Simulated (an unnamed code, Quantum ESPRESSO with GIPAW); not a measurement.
## Shieldings and field gradients in ZnC2O4

Aim: the magnetic shielding tensor of every site in ZnC2O4 and the field gradients at its nuclei.

Method: DFT, PBEsol, plane-wave PAW (pslibrary 1.0.0 recipes), scalar-relativistic, GIPAW; a patched development version of the program, in Quantum ESPRESSO with GIPAW 8.0dev (patched build).

### Step 1. Starting point

Symmetry: P2_1/c, No. 14, monoclinic system. The conventional cell has a = 5.384 Å, b = 5.312 Å, c = 6.324 Å, α = 90.00°, β = 119.59°, γ = 90.00°. Nearest to Zn lie 6 O at 1.97 to 2.41 Å. O has 2 C at 1.27 to 2.41 Å and 2 Zn at 2.17 to 2.41 Å nearest. Nearest to O lie 1 C at 1.26 Å and 1 Zn at 1.97 Å. Nearest to C lie 2 O at 1.26 to 1.27 Å and 1 C at 1.55 Å. Farther neighbours and most contacts between anions are not listed.

The cell is a computed entry of the Materials Project; it need not be the form that is stable at ambient conditions.

This structure had its atoms relaxed beforehand (DFT, PBEsol, plane-wave PAW (pslibrary 1.0.0 recipes), Quantum ESPRESSO with GIPAW), starting from the database entry, since shieldings follow bond lengths closely.

### Step 2. The SCF step

First the ground state. The response equations take the occupied wavefunctions as exact, so conv_thr is set much tighter than for an energy. No empty states are asked for: the response is solved without them. The mesh has a spacing of 0.30 Å⁻¹ at most. The PAW files were made with ld1.x from the pslibrary 1.0.0 recipes, with GIPAW reconstruction switched on.

Input file run_scf.py:

```python
from ase import Atoms
from ase.calculators.espresso import Espresso, EspressoProfile

atoms = Atoms(
    ['Zn', 'Zn', 'O', 'O', 'O', 'O', 'O', 'O', 'O', 'O', 'C', 'C', 'C', 'C'],
    cell=[
        [5.38437900, 0.00000000, 0.00000000],
        [0.00000000, 5.31173100, 0.00000000],
        [-3.12230500, 0.00000000, 5.49895000],
    ],
    scaled_positions=[
        [-0.00000000, 0.50000000, 0.50000000],
        [0.00000000, -0.00000000, 0.00000000],
        [0.80024986, 0.18852240, 0.18272889],
        [0.36352027, 0.18680089, 0.14821347],
        [0.80024986, 0.31147760, 0.68272889],
        [0.19975014, 0.68852240, 0.31727111],
        [0.63647973, 0.68680089, 0.35178653],
        [0.19975014, 0.81147760, 0.81727111],
        [0.63647973, 0.81319911, 0.85178653],
        [0.36352027, 0.31319911, 0.64821347],
        [0.45292499, 0.89292562, 0.90513373],
        [0.54707501, 0.39292562, 0.59486627],
        [0.45292499, 0.60707438, 0.40513373],
        [0.54707501, 0.10707438, 0.09486627],
    ],
    pbc=True,
)
atoms.calc = Espresso(
    profile=EspressoProfile(command='mpirun -np 4 pw.x -nk 4', pseudo_dir='./'),
    pseudopotentials={
        'Zn': 'Zn.pbesol-dn-kjpaw_psl.1.0.0-gipaw.UPF',
        'O': 'O.pbesol-n-kjpaw_psl.1.0.0-gipaw.UPF',
        'C': 'C.pbesol-n-kjpaw_psl.1.0.0-gipaw.UPF',
    },
    input_data={
        'control': {'calculation': 'scf', 'prefix': 'x', 'outdir': './tmp/'},
        'system': {'ecutwfc': 55, 'ecutrho': 330, 'nbnd': 44},
        'electrons': {'conv_thr': 1.0e-10, 'mixing_beta': 0.7, 'electron_maxstep': 100},
    },
    kpts=(5, 4, 4),
    koffset=(0, 0, 0),
)
print('energy', atoms.get_potential_energy(), 'eV')
```

ASE writes espresso.pwi from it and starts pw.x, whose log goes to espresso.pwo.

Started as:

```bash
$ python run_scf.py
```

The program printed:

```text
Warning: card &CELL ignored
Warning: card &FCP ignored
Warning: card &RISM ignored

     using ibrav=0 with symmetry is DISCOURAGED, use correct ibrav instead

     bravais-lattice index     =            0
     lattice parameter (alat)  =      10.1750  a.u.
     unit-cell volume          =    1061.3242 (a.u.)^3
     number of atoms/cell      =           14
     number of atomic types    =            3
     number of electrons       =        88.00
     number of Kohn-Sham states=           44
     kinetic-energy cutoff     =      55.0000  Ry
     charge density cutoff     =     330.0000  Ry
     scf convergence threshold =      1.0E-10
     mixing beta               =       0.7000
     number of iterations used =            8  plain     mixing
     Exchange-correlation= SLA-PW-PSX-PSC
                           (   1   4  10   8   0   0   0)
[...]
Zn               12.00    65.38000     Zn( 1.00)
     O                 6.00    15.99900     O ( 1.00)
     C                 4.00    12.01100     C ( 1.00)

      4 Sym. Ops., with inversion, found ( 2 have fractional translation)
[...]
number of k points=    33
[...]
Dense  grid:   107437 G-vectors     FFT dimensions: (  60,  60,  72)

     Smooth grid:    58495 G-vectors     FFT dimensions: (  50,  48,  60)

     Check: negative core charge=   -0.000007

     Initial potential from superposition of free atoms

     starting charge      87.9928, renormalised to      88.0000
     Starting wfcs are   66 randomized atomic wfcs

     Self-consistent Calculation

     iteration #  1     ecut=    55.00 Ry     beta= 0.70
     Davidson diagonalization with overlap
     ethr =  1.00E-02,  avg # of iterations =  2.0

     total energy              =    -882.51432012 Ry
     estimated scf accuracy    <       1.83250349 Ry

     iteration #  2     ecut=    55.00 Ry     beta= 0.70
     Davidson diagonalization with overlap
     ethr =  2.08E-03,  avg # of iterations =  7.8

     total energy              =    -883.51273708 Ry
     estimated scf accuracy    <       1.49710245 Ry

     iteration #  3     ecut=    55.00 Ry     beta= 0.70
     Davidson diagonalization with overlap
     ethr =  1.70E-03,  avg # of iterations =  1.7

     total energy              =    -883.28918192 Ry
     estimated scf accuracy    <       0.38358615 Ry

[...]
c_bands:  1 eigenvalues not converged
     c_bands: 2 eigenvalues not converged on the other pools
[...]
total energy              =    -883.73771665 Ry
[...]
iteration # 32     ecut=    55.00 Ry     beta= 0.70
     Davidson diagonalization with overlap
     ethr =  2.38E-12,  avg # of iterations = 12.3

     total energy              =    -883.73771665 Ry
     estimated scf accuracy    <          3.5E-09 Ry

     iteration # 33     ecut=    55.00 Ry     beta= 0.70
     Davidson diagonalization with overlap
     ethr =  2.38E-12,  avg # of iterations =  5.1

     End of self-consistent calculation
     [one-electron energies left out]

!    total energy              =    -883.73771665 Ry
     total all-electron energy =     -8682.531890 Ry
     estimated scf accuracy    <          7.8E-11 Ry

     The total energy is the sum of the following terms:
     one-electron contribution =    -312.08713541 Ry
     hartree contribution      =     220.87944147 Ry
     xc contribution           =    -170.38246108 Ry
     ewald contribution        =    -339.06538173 Ry
     one-center paw contrib.   =    -283.08217990 Ry

     convergence has been achieved in  33 iterations
[...]
JOB DONE.
```

It took 6.1 min on 4 MPI ranks of Intel Xeon Platinum 8259CL at 2.50GHz (Skylake/Cascade Lake), shared host; peak memory 1.1 GiB.

It converged in 33 cycles to an estimated accuracy of 8e-11 Ry, on 33 irreducible k-points.

### Step 3. Magnetic response

The job finds the current that a weak uniform field induces (applied as a long wave, q_gipaw) and the field that this current makes at each nucleus. On atoms with p or d valence electrons much of the paramagnetic part arises close to the nucleus, where the PAW partial waves rebuild the true states. pawproj makes the reconstruction use the PAW data sets' own projectors.

Input file nmr.in:

```
&inputgipaw
  job = 'nmr'
  prefix = 'x'
  tmp_dir = './tmp/'
  restart_mode = 'from_scratch'
  verbosity = 'low'
  q_gipaw = 0.01
  spline_ps = .true.
  conv_threshold = 1.0d-11
  use_nmr_macroscopic_shape = .false.
  pawproj(1) = .true.
  pawproj(2) = .true.
  pawproj(3) = .true.
/
```

Started as:

```bash
$ mpirun -np 4 gipaw.x -in nmr.in > nmr.out
```

The program printed:

```text
[banner, memory and clock lines left out]
[a note of our patched build left out]

     Parallelizing q-star over 1 images

     IMPORTANT: XC functional enforced from input :
     Exchange-correlation= PBESOL
                           (   1   4  10   8   0   0   0)
     Any further DFT definition will be discarded
     Please, verify this is what you really want

     Check: negative core charge=   -0.000007
[...]
alpha_pv=     44.2403 eV

     spline_ps is .false., expect some extrapolation errors

     q-space interpolation up to    66.00 Rydberg

     GIPAW job: nmr
     NMR macroscopic correction: no
[...]
Computing the magnetic susceptibility     isolve=0    ethr=  0.1000E-10
     Starting from scratch
     k-point #    1 of    33      pool #  1    cpu time:       2.7
[...]
End of magnetic susceptibility calculation

     f-sum rule (1st term):
           -71.4760          0.0000         -0.0196
             0.0000        -71.3255          0.0000
            -0.0187          0.0000        -71.3368

     f-sum rule (2nd term):
            -1.3606          0.0000          0.0196
             0.0000         -1.5107          0.0000
             0.0187          0.0000         -1.4994

     f-sum rule (should be   -72.8328):
           -72.8366          0.0000          0.0000
             0.0000        -72.8362          0.0000
             0.0000          0.0000        -72.8362

[... susceptibilities left out ...]
     Contributions to the NMR chemical shifts: -------------------------------

     Macroscopic shape contribution in ppm:                    0.00
             0.0000          0.0000          0.0000
             0.0000          0.0000          0.0000
             0.0000          0.0000          0.0000

     Core contribution in ppm:

     Atom  1  Zn  pos: ( -0.289941  0.493254  0.510639)  core sigma:        2274.59
     Atom  2  Zn  pos: (  0.000000  0.000000  0.000000)  core sigma:        2274.59
     Atom  3  O   pos: (  0.694289  0.185979  0.186617)  core sigma:         270.50
     Atom  4  O   pos: (  0.277574  0.184281  0.151367)  core sigma:         270.50
     Atom  5  O   pos: (  0.404348  0.307275  0.697256)  core sigma:         270.50
     Atom  6  O   pos: (  0.015770  0.679233  0.324022)  core sigma:         270.50
     Atom  7  O   pos: (  0.432485  0.677534  0.359272)  core sigma:         270.50
     Atom  8  O   pos: ( -0.274171  0.800529  0.834661)  core sigma:         270.50
     Atom  9  O   pos: (  0.142544  0.802227  0.869911)  core sigma:         270.50
     Atom 10  O   pos: ( -0.012367  0.308973  0.662006)  core sigma:         270.50
     Atom 11  C   pos: ( -0.071946  0.880878  0.924394)  core sigma:         199.99
     Atom 12  C   pos: (  0.202123  0.387624  0.607524)  core sigma:         199.99
     Atom 13  C   pos: (  0.217995  0.598884  0.413754)  core sigma:         199.99
     Atom 14  C   pos: (  0.492064  0.105630  0.096885)  core sigma:         199.99

     Bare contribution in ppm:

     Atom  1  Zn  pos: ( -0.289941  0.493254  0.510639)  bare sigma:          38.38
[...]
Atom  2  Zn  pos: (  0.000000  0.000000  0.000000)  bare sigma:          38.38
[...]
Atom  3  O   pos: (  0.694289  0.185979  0.186617)  bare sigma:           4.68
[...]
Atom  4  O   pos: (  0.277574  0.184281  0.151367)  bare sigma:           3.76
[...]
Atom  5  O   pos: (  0.404348  0.307275  0.697256)  bare sigma:           4.68
[...]
Atom  6  O   pos: (  0.015770  0.679233  0.324022)  bare sigma:           4.68
[...]
Atom  7  O   pos: (  0.432485  0.677534  0.359272)  bare sigma:           3.76
[...]
Atom  8  O   pos: ( -0.274171  0.800529  0.834661)  bare sigma:           4.68
[...]
Atom  9  O   pos: (  0.142544  0.802227  0.869911)  bare sigma:           3.76
[...]
Atom 10  O   pos: ( -0.012367  0.308973  0.662006)  bare sigma:           3.76
[...]
Atom 11  C   pos: ( -0.071946  0.880878  0.924394)  bare sigma:         -86.25
[...]
Atom 12  C   pos: (  0.202123  0.387624  0.607524)  bare sigma:         -86.25
[...]
Atom 13  C   pos: (  0.217995  0.598884  0.413754)  bare sigma:         -86.25
[...]
Atom 14  C   pos: (  0.492064  0.105630  0.096885)  bare sigma:         -86.25
[...]
Diamagnetic contribution in ppm:

     Atom  1  Zn  pos: ( -0.289941  0.493254  0.510639)  dia sigma:         214.99
[...]
Atom  2  Zn  pos: (  0.000000  0.000000  0.000000)  dia sigma:         214.99
[...]
Atom  3  O   pos: (  0.694289  0.185979  0.186617)  dia sigma:          17.52
[...]
Atom  4  O   pos: (  0.277574  0.184281  0.151367)  dia sigma:          17.64
[...]
Atom  5  O   pos: (  0.404348  0.307275  0.697256)  dia sigma:          17.52
[...]
Atom  6  O   pos: (  0.015770  0.679233  0.324022)  dia sigma:          17.52
[...]
Atom  7  O   pos: (  0.432485  0.677534  0.359272)  dia sigma:          17.64
[...]
Atom  9  O   pos: (  0.142544  0.802227  0.869911)  para sigma:         -47.27
[...]
Atom 10  O   pos: ( -0.012367  0.308973  0.662006)  para sigma:         -47.27
[...]
Atom 11  C   pos: ( -0.071946  0.880878  0.924394)  para sigma:         -96.80
[...]
Atom 12  C   pos: (  0.202123  0.387624  0.607524)  para sigma:         -96.80
[...]
Atom 13  C   pos: (  0.217995  0.598884  0.413754)  para sigma:         -96.80
[...]
Atom 14  C   pos: (  0.492064  0.105630  0.096885)  para sigma:         -96.80
[...]
Paramagnetic US occ-occ contribution in ppm:

     Atom  1  Zn  pos: ( -0.289941  0.493254  0.510639)  para_oo sigma:          -2.75
[...]
Atom  2  Zn  pos: (  0.000000  0.000000  0.000000)  para_oo sigma:          -2.75
[...]
Atom  3  O   pos: (  0.694289  0.185979  0.186617)  para_oo sigma:          -1.88
[...]
Atom  4  O   pos: (  0.277574  0.184281  0.151367)  para_oo sigma:          -2.44
[...]
Atom  5  O   pos: (  0.404348  0.307275  0.697256)  para_oo sigma:          -1.88
[...]
Atom  6  O   pos: (  0.015770  0.679233  0.324022)  para_oo sigma:          -1.88
[...]
Atom  7  O   pos: (  0.432485  0.677534  0.359272)  para_oo sigma:          -2.44
[...]
Atom  8  O   pos: ( -0.274171  0.800529  0.834661)  para_oo sigma:          -1.88
[...]
Atom  9  O   pos: (  0.142544  0.802227  0.869911)  para_oo sigma:          -2.44
[...]
Atom 10  O   pos: ( -0.012367  0.308973  0.662006)  para_oo sigma:          -2.44
[...]
Atom 11  C   pos: ( -0.071946  0.880878  0.924394)  para_oo sigma:          -0.62
[...]
Atom 12  C   pos: (  0.202123  0.387624  0.607524)  para_oo sigma:          -0.62
[...]
Atom 13  C   pos: (  0.217995  0.598884  0.413754)  para_oo sigma:          -0.62
[...]
Atom 14  C   pos: (  0.492064  0.105630  0.096885)  para_oo sigma:          -0.62
[...]
Paramagnetic US L_R Q_R contribution in ppm:

     Atom  1  Zn  pos: ( -0.289941  0.493254  0.510639)  para_lq sigma:       -1744.33
[...]
Atom  2  Zn  pos: (  0.000000  0.000000  0.000000)  para_lq sigma:       -1744.33
[...]
Atom  3  O   pos: (  0.694289  0.185979  0.186617)  para_lq sigma:        -217.00
[...]
Atom  4  O   pos: (  0.277574  0.184281  0.151367)  para_lq sigma:        -213.01
[...]
Atom  5  O   pos: (  0.404348  0.307275  0.697256)  para_lq sigma:        -217.00
[...]
Atom  6  O   pos: (  0.015770  0.679233  0.324022)  para_lq sigma:        -217.00
[...]
Atom  7  O   pos: (  0.432485  0.677534  0.359272)  para_lq sigma:        -213.01
[...]
Atom  8  O   pos: ( -0.274171  0.800529  0.834661)  para_lq sigma:        -217.00
[...]
Atom  9  O   pos: (  0.142544  0.802227  0.869911)  para_lq sigma:        -213.01
[...]
Atom 10  O   pos: ( -0.012367  0.308973  0.662006)  para_lq sigma:        -213.01
[...]
Atom 11  C   pos: ( -0.071946  0.880878  0.924394)  para_lq sigma:         -28.74
[...]
Atom 12  C   pos: (  0.202123  0.387624  0.607524)  para_lq sigma:         -28.74
[...]
Atom 13  C   pos: (  0.217995  0.598884  0.413754)  para_lq sigma:         -28.74
[...]
Atom 14  C   pos: (  0.492064  0.105630  0.096885)  para_lq sigma:         -28.74
[...]
Total NMR chemical shifts in ppm: ---------------------------------------
     (adopting the Simpson convention for anisotropy and asymmetry)-----------

     Atom  1  Zn  pos: ( -0.289941  0.493254  0.510639)  Total sigma:        1730.88
          1875.7157        -78.6204         70.5898
           -79.4581       1670.9917        -86.8443
            50.0585        -86.0273       1645.9289

     Zn      1    anisotropy:    297.85    eta:    0.6106
[...]
Atom  2  Zn  pos: (  0.000000  0.000000  0.000000)  Total sigma:        1730.88
[... its tensor is left out ...]
     Atom  3  O   pos: (  0.694289  0.185979  0.186617)  Total sigma:          32.65
          -110.9668         69.0437         44.5262
            46.6601         89.2172       -175.7517
            13.9406       -171.6790        119.6961

     O       3    anisotropy:    370.50    eta:    0.5324
[...]
Atom  4  O   pos: (  0.277574  0.184281  0.151367)  Total sigma:          29.19
          -125.2760        -52.3927        -70.5785
           -31.2328         93.1703       -172.0290
           -60.8043       -180.3255        119.6816

     O       4    anisotropy:    382.35    eta:    0.6298
[...]
Atom  5  O   pos: (  0.404348  0.307275  0.697256)  Total sigma:          32.65
[... its tensor is left out ...]
     Atom  6  O   pos: (  0.015770  0.679233  0.324022)  Total sigma:          32.65
[... its tensor is left out ...]
     Atom  7  O   pos: (  0.432485  0.677534  0.359272)  Total sigma:          29.19
[... its tensor is left out ...]
     Atom  8  O   pos: ( -0.274171  0.800529  0.834661)  Total sigma:          32.65
[... its tensor is left out ...]
     Atom  9  O   pos: (  0.142544  0.802227  0.869911)  Total sigma:          29.19
[... its tensor is left out ...]
     Atom 10  O   pos: ( -0.012367  0.308973  0.662006)  Total sigma:          29.19
[... its tensor is left out ...]
     Atom 11  C   pos: ( -0.071946  0.880878  0.924394)  Total sigma:          -8.00
             5.8460          3.9142         -1.1930
            10.5763        -20.7608        -68.0002
             2.2316        -68.5578         -9.0930

     C      11    anisotropy:   -113.72    eta:    0.6364
[...]
Atom 12  C   pos: (  0.202123  0.387624  0.607524)  Total sigma:          -8.00
[... its tensor is left out ...]
     Atom 13  C   pos: (  0.217995  0.598884  0.413754)  Total sigma:          -8.00
[... its tensor is left out ...]
     Atom 14  C   pos: (  0.492064  0.105630  0.096885)  Total sigma:          -8.00
[... its tensor is left out ...]
```

Wall time 42 min (4 MPI ranks); peak memory 0.59 GiB; 2.8 h of CPU time.

The f-sum rule is met to 0.0038 of 72.8 (0.005 %). Converged shieldings require that this miss be small, but a small miss does not prove them.

From the symmetric part of each tensor, with principal values σ11 ≤ σ22 ≤ σ33: σ_iso is their mean, the span is σ33 − σ11 and the skew 3(σ_iso − σ22)/span. (gipaw.x prints an anisotropy in another convention.)

```
site  atom no.  atoms in cell  σ_iso (ppm)  span (ppm)   skew
  Zn         1              2         1731         358   0.32
O(1)         3              4         32.6       436.3   0.40
O(2)         4              4         29.2       462.6   0.31
   C        11              4         -8.0       137.8  -0.30
```

The macroscopic shape term is switched off. For a spherical sample the valence susceptibility of this run would add about 7 ppm to every site, a rough estimate, since the susceptibility converges slowly and lacks part of the PAW terms. Differences within the crystal don't depend on it, but shieldings of different compounds can't be compared to better than a few ppm without it.

In this run the largest span is that of O(2) (site symmetry 1), with principal values -178.5, -18.0 and 284.1 ppm.

How the isotropic values are made up (ppm). The core part is that of the free atom's core; bare is the current of the smooth valence states; the last two are what the PAW spheres add to the diamagnetic and the paramagnetic current:

```
site    core   bare  reconstruction, dia  reconstruction, para
  Zn  2274.6   38.4                215.0                -797.1
O(1)   270.5    4.7                 17.5                -260.0
O(2)   270.5    3.8                 17.6                -262.7
   C   200.0  -86.2                  4.4                -126.2
```

(Continued in part 2 of 2.)

[Banner, clock, file and message-heading lines were taken out of the pw.x and gipaw.x logs.]

[Logs are printed without paths, hosts, clocks, repeated set-up lines and the standing remarks that a program may print on its own settings, such as how far it seeks lower states.]

[Hosts, paths, dates, database ids (printed as entryN), source tags and the programs' standing remarks are cut or masked in the printed files.]

[Where no reference line passes its bar on scatter, no shift is given, so a measured shift of this compound may stand uncompared.]
